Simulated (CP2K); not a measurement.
**Core excitations of imidazole**

Aim: the absorption lines of gas-phase imidazole (N K edge), atom by atom, and how they depend on functional, basis and the core-level correction. Measured (gas-phase electron energy loss (literature), quoted in Core Shell Investigation of 2-nitroimidazole, pmc:6454003, 2019): pyridine-like N 1s → π* (here N5 (bonded to 2 C)) at 399.9 eV and pyrrole-like N–H 1s → π* (here N3 (bonded to 2 C and H)) at 402.3 eV.

Method: linear-response TDDFT with core-valence separation, all-electron GAPW, in CP2K 2026.2.

## (1) Starting point

Bond lengths: C1–C2 1.375 Å, C2–N3 1.367 Å, N3–C4 1.366 Å, C1–N5 1.371 Å, C4–N5 1.313 Å, C1–H6 1.082 Å, C2–H7 1.080 Å, N3–H8 1.011 Å, C4–H9 1.082 Å. Angles: C1–C2–N3 105.0°, C1–C2–H7 132.5°, N3–C2–H7 122.5°, C2–C1–N5 110.7°, C2–C1–H6 128.0°, N5–C1–H6 121.3°, C2–N3–C4 107.5°, C2–N3–H8 126.6°, C4–N3–H8 125.9°, N3–C4–N5 111.5°, N3–C4–H9 122.6°, N5–C4–H9 125.9°, C1–N5–C4 105.3°.

## (2) Relaxing the start structure

The start structure is a rough guess, built from the bonding pattern.

Contents of run.inp:

```
&GLOBAL
  PROJECT mol
  RUN_TYPE GEO_OPT
  PRINT_LEVEL LOW
&END GLOBAL
&MOTION
  &GEO_OPT
    OPTIMIZER BFGS
    MAX_ITER 60
    MAX_FORCE 6.0E-4
    MAX_DR 6.0E-3
    RMS_DR 3.0E-3
  &END GEO_OPT
&END MOTION
&FORCE_EVAL
  &DFT
    BASIS_SET_FILE_NAME BASIS_MOLOPT_UZH
    POTENTIAL_FILE_NAME POTENTIAL_UZH
    CHARGE 0
    &MGRID
      CUTOFF 320
      REL_CUTOFF 40
    &END MGRID
    &SCF
      EPS_SCF 1.0E-6
      MAX_SCF 60
    &END SCF
    &XC
      &XC_FUNCTIONAL PBE
      &END XC_FUNCTIONAL
    &END XC
  &END DFT
  &SUBSYS
    &CELL
      ABC 11 11 11
      PERIODIC XYZ
    &END CELL
    &TOPOLOGY
      &CENTER_COORDINATES
      &END CENTER_COORDINATES
    &END TOPOLOGY
    &COORD
      C    -0.804800   -0.933100    0.078000
      C    -0.894600    0.410900   -0.197000
      N     0.389600    0.874600   -0.120700
      C     1.191100   -0.186400    0.191700
      N     0.496000   -1.293200    0.318100
      H    -1.605700   -1.660200    0.116300
      H    -1.730500    1.053600   -0.431900
      H     0.697000    1.826100   -0.267100
      H     2.262000   -0.092300    0.312700
    &END COORD
    &KIND C
      BASIS_SET TZV2P-MOLOPT-PBE-GTH-q4
      POTENTIAL GTH-PBE-q4
    &END KIND
    &KIND N
      BASIS_SET TZV2P-MOLOPT-PBE-GTH-q5
      POTENTIAL GTH-PBE-q5
    &END KIND
    &KIND H
      BASIS_SET TZV2P-MOLOPT-PBE-GTH-q1
      POTENTIAL GTH-PBE-q1
    &END KIND
  &END SUBSYS
&END FORCE_EVAL
```

Command:

```
OMP_NUM_THREADS=2 cp2k.psmp -i run.inp -o run.out
```

Numbers of over 12 decimals in the logs are rounded to 6 here.

Output:

```text
 [... set-up and first SCF ...]
    17 DIIS/Diag.  0.72E-06    0.8     0.00000074       -39.3203707898 -4.69E-13
  *** SCF run converged in    17 steps ***
  Electronic density on regular grids:        -26.0000000003       -0.0000000003
  Core density on regular grids:               25.9999999984       -0.0000000016
  Total charge density on r-space grids:       -0.0000000019
  Total charge density g-space grids:          -0.0000000019
  Overlap energy of the core charge distribution:               1.93942e-06
[...]
Total charge density on r-space grids:       -0.0000000009
  Total charge density g-space grids:          -0.0000000009
  Overlap energy of the core charge distribution:               1.74306e-06
  Self energy of the core charge distribution:                -95.315386
  Core Hamiltonian energy:                                     29.129490
  Hartree energy:                                              38.564939
  Exchange-correlation energy:                                -11.700184
  Total energy:                                               -39.321139
 ENERGY| Total FORCE_EVAL ( QS ) energy [hartree]            -39.321139
```

Elapsed: 2.6 min, on 2 threads of Arm Neoverse V1, shared host; peak memory 0.75 GiB; 4.4 min of CPU time.

The optimisation converged. Bond lengths (Å): C1–C2 1.378, C1–N5 1.382, C2–N3 1.383, N3–C4 1.373, C4–N5 1.324, C–H 1.083 to 1.085, N–H 1.014.

## (3) N K edge, PBEh(45%), aug-cc-pVDZ

One atom of each bonding pattern is excited: N3 (bonded to 2 C and H) and N5 (bonded to 2 C).

Contents of run.inp:

```
&GLOBAL
  PROJECT mol
  RUN_TYPE ENERGY
  PRINT_LEVEL LOW
&END GLOBAL
&FORCE_EVAL
  &DFT
    BASIS_SET_FILE_NAME EMSL_BASIS_SETS
    POTENTIAL_FILE_NAME POTENTIAL
    AUTO_BASIS RI_XAS MEDIUM
    CHARGE 0
    &MGRID
      CUTOFF 300
      REL_CUTOFF 50
      NGRIDS 5
    &END MGRID
    &QS
      METHOD GAPW
    &END QS
    &POISSON
      PERIODIC NONE
      PSOLVER WAVELET
    &END POISSON
    &SCF
      SCF_GUESS ATOMIC
      EPS_SCF 1.0E-07
      MAX_SCF 60
    &END SCF
    &XC
      &XC_FUNCTIONAL
        &HYB_GGA_XC_PBEH
          _BETA 0.45
        &END HYB_GGA_XC_PBEH
      &END XC_FUNCTIONAL
      &HF
        FRACTION 0.45
        &MEMORY
          MAX_MEMORY 3600
        &END MEMORY
      &END HF
    &END XC
    &XAS_TDP
      &DONOR_STATES
        DEFINE_EXCITED BY_INDEX
        ATOM_LIST 3 5
        STATE_TYPES 1s 1s
        N_SEARCH 5
        LOCALIZE
      &END DONOR_STATES
      TAMM_DANCOFF T
      N_EXCITED 30
      GRID N 150 200
      &KERNEL
        RI_REGION 3
        &XC_FUNCTIONAL
          &HYB_GGA_XC_PBEH
            _BETA 0.45
          &END HYB_GGA_XC_PBEH
        &END XC_FUNCTIONAL
        &EXACT_EXCHANGE
          FRACTION 0.45
        &END EXACT_EXCHANGE
      &END KERNEL
    &END XAS_TDP
    &LOCALIZE
    &END LOCALIZE
  &END DFT
  &SUBSYS
    &CELL
      ABC 13 13 13
      PERIODIC NONE
    &END CELL
    &TOPOLOGY
      &CENTER_COORDINATES
      &END CENTER_COORDINATES
    &END TOPOLOGY
    &COORD
      C    -0.813101   -0.936268    0.078256
      C    -0.899683    0.409895   -0.203552
      N     0.398629    0.878971   -0.123239
      C     1.199601   -0.188869    0.197837
      N     0.496066   -1.302797    0.329066
      H    -1.618321   -1.662454    0.118202
      H    -1.733653    1.058655   -0.441641
      H     0.696930    1.836003   -0.276532
      H     2.273532   -0.093137    0.321603
    &END COORD
    &KIND C
      BASIS_SET aug-cc-pVDZ
      POTENTIAL ALL
    &END KIND
    &KIND N
      BASIS_SET aug-cc-pVDZ
      POTENTIAL ALL
    &END KIND
    &KIND H
      BASIS_SET aug-cc-pVDZ
      POTENTIAL ALL
    &END KIND
  &END SUBSYS
&END FORCE_EVAL
```

Output:

```text
[banner, memory and clock lines left out]
 [... set-up lines ...]
 [... banner ...]
 TOTAL NUMBERS AND MAXIMUM NUMBERS
  Total number of            - Atomic kinds:                                   3
                             - Atoms:                                          9
                             - Shell sets:                                    60
                             - Shells:                                        65
                             - Primitive Cartesian functions:                113
                             - Cartesian basis functions:                    161
                             - Spherical basis functions:                    151
  Maximum angular momentum of the orbital basis functions:                     2
 SCF PARAMETERS         Density guess:                                    ATOMIC
                        max_scf:                                              60
                        max_scf_history:                                       0
                        max_diis:                                              4
                        eps_scf:                                        1.00E-07
                        eps_scf_history:                                0.00E+00
                        eps_diis:                                       1.00E-01
                        eps_eigval:                                     1.00E-05
                        level_shift [a.u.]:                             0.000000
                        Mixing method:                           DIRECT_P_MIXING
                        No outer SCF
 Extrapolation method: initial_guess
 Number of electrons:                                                         36
 Number of occupied orbitals:                                                 18
 Number of molecular orbitals:                                                18
 Number of orbital functions:                                                151
 Number of independent orbital functions:                                    151
 SCF WAVEFUNCTION OPTIMIZATION
  Step     Update method      Time    Convergence         Total energy    Change
     1 P_Mix/Diag. 0.40E+00    9.6     0.36491283      -227.6252569578 -2.28E+02
     2 P_Mix/Diag. 0.40E+00    2.7     0.22549345      -226.7878871154  8.37E-01
     3 P_Mix/Diag. 0.40E+00    2.7     0.14278281      -226.4029596021  3.85E-01
     4 P_Mix/Diag. 0.40E+00    2.7     0.09206936      -226.2167158051  1.86E-01
     5 DIIS/Diag.  0.78E-02    2.7     0.08045343      -226.1215821646  9.51E-02
     6 DIIS/Diag.  0.59E-02    2.7     0.00315673      -226.0033654865  1.18E-01
     7 DIIS/Diag.  0.37E-02    2.6     0.00197572      -226.0034062487 -4.08E-05
     8 DIIS/Diag.  0.43E-02    2.6     0.00649036      -226.0034200736 -1.38E-05
     9 DIIS/Diag.  0.10E-02    2.6     0.00093968      -226.0034514591 -3.14E-05
    10 DIIS/Diag.  0.21E-03    2.6     0.00014800      -226.0034530322 -1.57E-06
    11 DIIS/Diag.  0.11E-03    2.6     0.00004206      -226.0034530585 -2.63E-08
    12 DIIS/Diag.  0.38E-04    2.7     0.00002341      -226.0034530678 -9.36E-09
    13 DIIS/Diag.  0.68E-05    2.7     0.00000597      -226.0034530690 -1.15E-09
    14 DIIS/Diag.  0.56E-05    2.6     0.00000309      -226.0034530690 -3.91E-11
    15 DIIS/Diag.  0.25E-05    2.7     0.00000095      -226.0034530691 -2.79E-11
    16 DIIS/Diag.  0.79E-06    2.7     0.00000062      -226.0034530691 -5.63E-12
    17 DIIS/Diag.  0.38E-06    2.7     0.00000017      -226.0034530691 -5.40E-13
    18 DIIS/Diag.  0.21E-06    2.7     0.00000012      -226.0034530691  1.99E-13
    19 DIIS/Diag.  0.62E-07    2.6     0.00000003      -226.0034530691 -1.42E-13
  *** SCF run converged in    19 steps ***
  Electronic density on regular grids:        -26.6568959179        9.3431040821
  Core density on regular grids:               36.0000000000       -0.0000000000
  Hard and soft densities (Lebedev):         -180.1724282579     -170.8293239200
  Total Rho_soft + Rho1_hard - Rho1_soft      -36.0000002557
  Total charge density (r-space):              -0.0000002557
  Total Rho_soft + Rho0_soft (g-space):        -0.0000003042
  Overlap energy of the core charge distribution:               6.00824e-06
  Self energy of the core charge distribution:               -188.579289
  Core Hamiltonian energy:                                    -34.888713
  Hartree energy:                                              70.892307
  Exchange-correlation energy:                                 -7.160148
  Hartree-Fock Exchange energy:                               -13.565470
  GAPW| Exc from hard and soft atomic rho1:                   -10.588454
  GAPW| local Eh = 1 center integrals:                        -42.113693
  Total energy:                                              -226.003453
  !===========================================================================!
  !                              XAS TDP                                      !
  !    Starting TDDFPT driven X-rays absorption spectroscopy calculations     !
  !===========================================================================!
  # Create and initialize the XAS_TDP environment
 LOCALIZE| The spread relative to a set of orbitals is computed
 LOCALIZE| Orbitals to be localized: Those with index between          1 and        5
 LOCALIZE| Spread defined by the Berry phase operator
 LOCALIZE| Optimal unitary transformation generated by Jacobi algorithm
  XAS_TDP| Reference calculation: Restricted Closed-Shell Kohn-Sham
  XAS_TDP| Tamm-Dancoff Approximation (TDA): On
  XAS_TDP| Transition Dipole Representation: VELOCITY
  XAS_TDP| EPS_PGF_XAS: 1.0E-05 (= EPS_PGF_ORB)
  XAS_TDP| EPS_FILTER: 1.0E-10
  XAS_TDP| Radial Grid(s) Info: Kind,  na,  nr
                                   N, 150, 200
  XAS_TDP| RI Region's Radius:  3.00 Ang
  XAS_TDP| XC Kernel Functional(s) used for the kernel:
 [... set-up lines ...]
  XAS_TDP| Exact Exchange Kernel: Yes
  EXACT_EXCHANGE| Scale: 0.450
  EXACT_EXCHANGE| Potential : Coulomb
  EXACT_EXCHANGE| EPS_SCREENING: 1.0E-08
  XAS_TDP| Overlap matrix occupation:  1.00
  # Localizing core orbitals for better identification
    Spread Functional     sum_in -w_i ln(|z_in|^2)    sum_in w_i(1-|z_in|^2)
                          sum_in w_i(1-|z_in|^2)/n
    Initial Spread (Berry) :                 0.4441132724        0.4436712495
                                             0.0887342499
    Localization by iterative Jacobi rotation
    Localization  for spin   1 converged in      2 iterations
    Spread Functional     sum_in -w_i ln(|z_in|^2)    sum_in w_i(1-|z_in|^2)
                          sum_in w_i(1-|z_in|^2)/n
    Total Spread (Berry) :                   0.4370954582        0.4366692133
                                             0.0873338427
  # Diagonalize localized MOs wrt the KS matrix in the subspace of each excited
    atom for better donor state identification.
  # Assign the relevant subset of the    5  lowest energy MOs to excited atoms
                    Associated    Associated        Distance to   MO spread (Ang^2)
  Spin  MO index    atom index     atom kind    MO center (Ang)   -w_i ln(|z_ij|^2)
     1         1             3             N          9.350E-06           1.985E-02
     1         2             5             N          1.906E-04           1.984E-02
  # Integrating the xc kernel on the atomic grids ...
      Excited atom, natoms in RI_REGION:
                 3                    8
                 5                    7
  # Computing the RI 3-center Coulomb integrals ...
  # Computing the RI 3-center Exchange integrals for batch    1(/   1) of 2 atoms of kind: N
  # Start of calculations for donor state of type 1s for atom   3 of kind N
    The following localized MO(s) have been associated with the donor state(s)
    based on the overlap with the components of a minimal STO basis:
                                             Spin   MO index     overlap(sum)
                                                1          1          0.99273
    The next best overlap for spin 1 is 0.00000 for MO with index    1
    Mulliken population analysis retricted to the associated MO(s) yields:
                                                  Spin  MO index     charge
                                                     1         1      0.993
    Calculations done:
    First singlet XAS excitation energy (eV):                398.248013
  # Start of calculations for donor state of type 1s for atom   5 of kind N
    The following localized MO(s) have been associated with the donor state(s)
    based on the overlap with the components of a minimal STO basis:
                                             Spin   MO index     overlap(sum)
                                                1          2          0.99282
    The next best overlap for spin 1 is 0.00000 for MO with index    1
    Mulliken population analysis retricted to the associated MO(s) yields:
                                                  Spin  MO index     charge
                                                     1         2      0.993
    Calculations done:
    First singlet XAS excitation energy (eV):                395.741154
  !===========================================================================!
  !     End of TDDFPT driven X-rays absorption spectroscopy calculations      !
  !===========================================================================!
 ENERGY| Total FORCE_EVAL ( QS ) energy [hartree]           -226.003453
```

It took 68 s on 2 threads; peak memory 1.6 GiB; 1.9 min of CPU time.

151 basis functions. The leading line of an atom is its first one with 35 % of the strongest within 2.5 eV of its lowest line over the strength cut. The first lines with a strength over 0.0015, states within 0.01 eV together:

```
                    atom  energy (eV)  states  strength, one atom
N3 (bonded to 2 C and H)       398.25       1              0.0355
                               399.19       1              0.0156
                               401.88       2              0.0049
                               402.39       1              0.0040
                               402.73       1              0.0035
                               403.07       1              0.0217
                               403.49       2              0.0052
      N5 (bonded to 2 C)       395.74       1              0.0515
                               398.48       1              0.0024
                               399.20       1              0.0026
                               401.16       2              0.0116
                               401.42       2              0.0026
                               401.64       1              0.0020
                               401.83       1              0.0029
```

On this uncorrected scale the thresholds (GW2X ionisation energy less its shift, from the run below) lie at N3 402.2 and N5 400.1 eV; lines above them are discretised continuum.

Broadened with Gaussians of full width 0.5 eV, alike atoms added (oscillator strength per eV; rows of zeros left out):

```
E (eV)    sum     N3     N5
395.25  0.007  0.000  0.007
395.50  0.051  0.000  0.051
395.75  0.096  0.000  0.096
396.00  0.046  0.000  0.046
396.25  0.006  0.000  0.006
397.75  0.004  0.004  0.000
398.00  0.034  0.034  0.000
398.25  0.069  0.066  0.003
398.50  0.038  0.033  0.005
398.75  0.011  0.008  0.003
399.00  0.024  0.020  0.004
399.25  0.034  0.028  0.006
399.50  0.012  0.010  0.003
399.75  0.001  0.001  0.000
400.75  0.004  0.000  0.004
401.00  0.018  0.001  0.017
401.25  0.027  0.003  0.024
401.50  0.019  0.004  0.016
401.75  0.022  0.009  0.013
402.00  0.023  0.012  0.012
402.25  0.027  0.010  0.017
402.50  0.040  0.012  0.029
402.75  0.049  0.022  0.027
403.00  0.068  0.043  0.025
403.25  0.054  0.034  0.019
403.50  0.034  0.021  0.013
403.75  0.028  0.022  0.006
404.00  0.028  0.024  0.004
404.25  0.031  0.023  0.008
404.50  0.034  0.019  0.015
404.75  0.031  0.022  0.009
405.00  0.021  0.018  0.002
405.25  0.018  0.014  0.004
405.50  0.022  0.008  0.013
405.75  0.019  0.004  0.015
406.00  0.013  0.005  0.008
```

(Continued in part 2 of 3.)

[Banner, clock and machine lines of the logs are left out without a mark of their own.]

[Logs are printed without paths, hosts, clocks, repeated set-up lines and the standing remarks that a program may print on its own settings, such as how far it seeks lower states.]

[Hosts, paths, dates, database ids (printed as entryN), source tags and the programs' standing remarks are cut or masked in the printed files.]
